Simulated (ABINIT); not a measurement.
# SrTiO3 (Tausonite): a self-consistent loop beyond G0W0, cycle by cycle, part 5 of 5

Aim: iterate the self-energy on SrTiO3 (Tausonite) and follow the gap from cycle to cycle.

ABINIT 10.8.3; PBE and many-body steps on it, plane waves. Known limits of the many-body steps: not at the basis limit; no spin-orbit coupling; coarse k mesh.

So far. Step 26 (QSGW, cycle 8): Against the cycle before, the gap moves by +0.045 eV.

## 28. Screening, 4×4×4 mesh, 116 bands, screening to 136.1 eV

This step: RPA screening on PBE from quasiparticle energies and orbitals, plane waves, norm-conserving pseudopotentials.

run.abi

```
acell 3*1.0 Angstrom
rprim 
  3.905280000000 0.000000000000 0.000000000000
  0.000000000000 3.905280000000 0.000000000000
  0.000000000000 0.000000000000 3.905280000000
ntypat 3
znucl 38 22 8
natom 5
typat 1 2 3 3 3
xred 
  0.500000000000 0.500000000000 0.500000000000
  0.000000000000 0.000000000000 0.000000000000
  0.500000000000 0.000000000000 0.000000000000
  0.000000000000 0.500000000000 0.000000000000
  0.000000000000 0.000000000000 0.500000000000
pp_dirpath "pseudos"
pseudos "Sr.upf, Ti.upf, O.upf"
ecut 38
ngkpt 4 4 4
nshiftk 1
shiftk 0 0 0
kptopt 1
chksymbreak 0
istwfk *1
occopt 1
irdwfk 1
optdriver 3
nband 116
ecuteps 5
inclvkb 2
awtr 1
symchi 1
irdqps 1
gwcalctyp 28
nqptdm 9
qptdm 
  0.2500000000 0.0000000000 0.0000000000
  0.5000000000 0.0000000000 0.0000000000
  0.2500000000 0.2500000000 0.0000000000
  0.5000000000 0.2500000000 0.0000000000
  0.5000000000 0.5000000000 0.0000000000
  0.2500000000 0.2500000000 0.2500000000
  0.5000000000 0.2500000000 0.2500000000
  0.5000000000 0.5000000000 0.2500000000
  0.5000000000 0.5000000000 0.5000000000
indata_prefix "in"
outdata_prefix "out"
tmpdata_prefix "tmp"
```

mrgscr.stdin

```
2
merged
q0_SCR
out_SCR
1
```

Started as:

```
OMP_NUM_THREADS=1 mpirun -n 8 abinit run.abi > log; mrgscr < mrgscr.stdin
```

The log of the run:

```text
.Version 10.8.3 of ABINIT. v10.8.2 released Aug 2026.

 Symmetries : space group Pm -3 m (#221); Bravais cP (primitive cubic)
[... echo of the input left out ...]
== DATASET  1 ==================================================================
-   mpi_nproc: 8, omp_nthreads: 1 (-1 if OMP is not activated)

--- !DatasetInfo
iteration_state: {dtset: 1, }
dimensions: {natom: 5, nkpt: 10, mband: 116, nsppol: 1, nspinor: 1, nspden: 1, mpw: 4632, }
cutoff_energies: {ecut:  38.0, pawecutdg:  -1.0, }
[...]
q-point number  1        q = ( 0.250000, 0.000000, 0.000000) [r.l.u.]
--------------------------------------------------------------------------------
[... chi0 elements left out ...]
  Average fulfillment of the sum rule on Im[epsilon] for q-point    2 :     79.98  [%]

--------------------------------------------------------------------------------
  q-point number  2        q = ( 0.500000, 0.000000, 0.000000) [r.l.u.]
--------------------------------------------------------------------------------
[... chi0 elements left out ...]
  Average fulfillment of the sum rule on Im[epsilon] for q-point    3 :     73.55  [%]

 [... 7 further q-points ...]
```

Wall time 21 s (8 MPI ranks of Arm Neoverse V2, shared host); peak memory 1.6 GiB; 2.8 min of CPU time.

Numbers from this step:

```
plasma frequency                    : 30.43 eV
plane waves in the screening matrix : 203
```

This screening reads the quasiparticle levels of the cycle before.

## 29. QSGW, cycle 9

This step: QSGW on PBE, plane waves, norm-conserving pseudopotentials.

run.abi: that of step 28 with these lines changed.

```diff
@@ -26,12 +26,10 @@
 irdwfk 1
-optdriver 3
+optdriver 4
 nband 116
-ecuteps 5
-inclvkb 2
-awtr 1
-symchi 1
-irdqps 1
 gwcalctyp 28
-nqptdm 9
-qptdm 
+ecutsigx 38
+symsigma 0
+nkptgw 10
+kptgw 
+  0.0000000000 0.0000000000 0.0000000000
   0.2500000000 0.0000000000 0.0000000000
@@ -45,2 +43,18 @@
   0.5000000000 0.5000000000 0.5000000000
+bdgw 
+  12 31
+  12 31
+  12 31
+  12 31
+  12 31
+  12 31
+  12 31
+  12 31
+  12 31
+  12 31
+ecuteps 5
+irdscr 1
+ppmodel 1
+irdqps 1
+rhoqpmix 0.3
 indata_prefix "in"
```

Started as:

```
OMP_NUM_THREADS=1 mpirun -n 8 abinit run.abi > log
```

The log of the run:

```text
.Version 10.8.3 of ABINIT. v10.8.2 released Aug 2026.

 Symmetries : space group Pm -3 m (#221); Bravais cP (primitive cubic)
[... echo of the input left out ...]
== DATASET  1 ==================================================================
-   mpi_nproc: 8, omp_nthreads: 1 (-1 if OMP is not activated)

--- !DatasetInfo
iteration_state: {dtset: 1, }
dimensions: {natom: 5, nkpt: 10, mband: 116, nsppol: 1, nspinor: 1, nspden: 1, mpw: 4632, }
cutoff_energies: {ecut:  38.0, pawecutdg:  -1.0, }
[...]
.  kptgw no:  3; Maximum DeltaE = (  -0.006   0.002) for band index: 13
[...]
.  kptgw no:  9; Maximum DeltaE = (   0.008  -0.001) for band index:  6
.  kptgw no: 10; Maximum DeltaE = (   0.007   0.001) for band index: 10

== END DATASET(S) ==============================================================
================================================================================

 -outvars: echo values of variables after computation  --------
           etotal      0.0000000000E+00
            nband         116
             nkpt          10
          spgroup         221
 [... the other variables as echoed above ...]

 Calculation completed.
```

Elapsed: 2.8 min, on 8 MPI ranks; peak memory 4 GiB; 22 min of CPU time.

Numbers from this step:

| Item | Value |
| --- | --- |
| quasiparticle gap on the mesh | 3.702 eV |
| gap of the density functional on the mesh | 1.908 eV |
| k of the valence top | 0.5, 0.5, 0.5 |
| k of the conduction bottom | 0, 0, 0 |
| least direct quasiparticle gap on the computed points | 4.139 eV |

Against the cycle before, the gap moves by −0.004 eV.

## 30. The runs together

Times are wall times on 8 MPI ranks of Arm Neoverse V2, shared host, good to a factor of about two. A run's time includes the screening step that it read.

| run | mesh | bands | screening cutoff (eV) | DFT gap (eV) | gap on the mesh (eV) | direct (eV) | ε∞ used | time |
| --- | --- | --- | --- | --- | --- | --- | --- | --- |
| G0W0 | 4×4×4 | 116 | 136.1 | 1.908 | 3.495 | 3.861 | 6.41 | 34 s |
| QSGW, cycle 1 | 4×4×4 | 116 | 136.1 | 1.908 | 3.904 | 4.272 | 6.41 | 3.2 min |
| QSGW, cycle 2 | 4×4×4 | 116 | 136.1 | 1.908 | 4.318 | 4.737 | 4.82 | 3.3 min |
| QSGW, cycle 3 | 4×4×4 | 116 | 136.1 | 1.908 | 4.052 | 4.496 | 4.64 | 3.3 min |
| QSGW, cycle 4 | 4×4×4 | 116 | 136.1 | 1.908 | 3.688 | 4.137 | 4.75 | 3.5 min |
| QSGW, cycle 5 | 4×4×4 | 116 | 136.1 | 1.908 | 3.537 | 3.981 | 4.92 | 3.6 min |
| QSGW, cycle 6 | 4×4×4 | 116 | 136.1 | 1.908 | 3.572 | 4.010 | 4.99 | 3.3 min |
| QSGW, cycle 7 | 4×4×4 | 116 | 136.1 | 1.908 | 3.661 | 4.097 | 4.98 | 3.3 min |
| QSGW, cycle 8 | 4×4×4 | 116 | 136.1 | 1.908 | 3.706 | 4.142 | 4.94 | 3.3 min |
| QSGW, cycle 9 | 4×4×4 | 116 | 136.1 | 1.908 | 3.702 | 4.139 | 4.92 | 3.3 min |

## 31. Results

```yaml
g0w0: 3.495 eV
qsgw_cycle_1: 3.904 eV
qsgw_cycle_2: 4.318 eV
qsgw_cycle_3: 4.052 eV
qsgw_cycle_4: 3.688 eV
qsgw_cycle_5: 3.537 eV
qsgw_cycle_6: 3.572 eV
qsgw_cycle_7: 3.661 eV
qsgw_cycle_8: 3.706 eV
qsgw_cycle_9: 3.702 eV
known_limits: not at the basis limit; no spin-orbit coupling; coarse k mesh
```

**Reading.** Only the bands that the input lists are updated; the others, empty or deep, keep the functional's energies or take a rigid shift. QSGW ends at 3.70 eV, +0.21 eV from G0W0, after 9 cycles that took 30 min beside the first screening; the last moved the gap by 0.004 eV. Against experiment, by QSGW, cycle 9: the direct gap of 4.14 eV lies +0.37 eV from the measured 3.77 eV (direct, 300 K, 2013). An exciton line or allowed optical edge lies below the quasiparticle gap by the binding energy; a forbidden edge can push the onset above it. These are gaps on the mesh, at modest bands and cutoff. The calculation has static nuclei and no excitons; a measured gap holds zero-point and thermal motion, which mostly lowers it. Bands and cutoff are finite, so the gap is not at the basis limit. The miss can reach some tenths of an eV and take either sign; the mesh is an error of its own. The 4×4×4 mesh is coarse for this cell, which bears on the long-range parts of exchange and screening. This is the ideal cubic cell; many perovskites, halides above all, are cubic only on average, and local tilts or off-centring can widen the gap. In the updated screening the q = 0 part is built from Kohn-Sham bands under a rigid shift, the other q from the quasiparticle levels. The many-body steps are scalar-relativistic: spin-orbit coupling is not in them.

[Paths, hosts, dates, memory and timing lines, banners, echoed tables and standing remarks are left out of the program output.]

[Logs are printed without paths, hosts, clocks, repeated set-up lines and the standing remarks that a program may print on its own settings, such as how far it seeks lower states.]

[Runs of the session that timed out or met a known fault of the program may be left out.]

[Hosts, paths, dates, database ids (printed as entryN), source tags and the programs' standing remarks are cut or masked in the printed files.]

[G0W0 gaps are taken among the corrected bands and points alone; a level outside them can change the order at an edge.]

[Where the unnamed code stands beside ABINIT at settings called matched, ABINIT's density can come from a denser mesh and the files from another edition; pairs whose starting gaps differed by over 0.03 eV were left out, so agreement reads better than it is.]
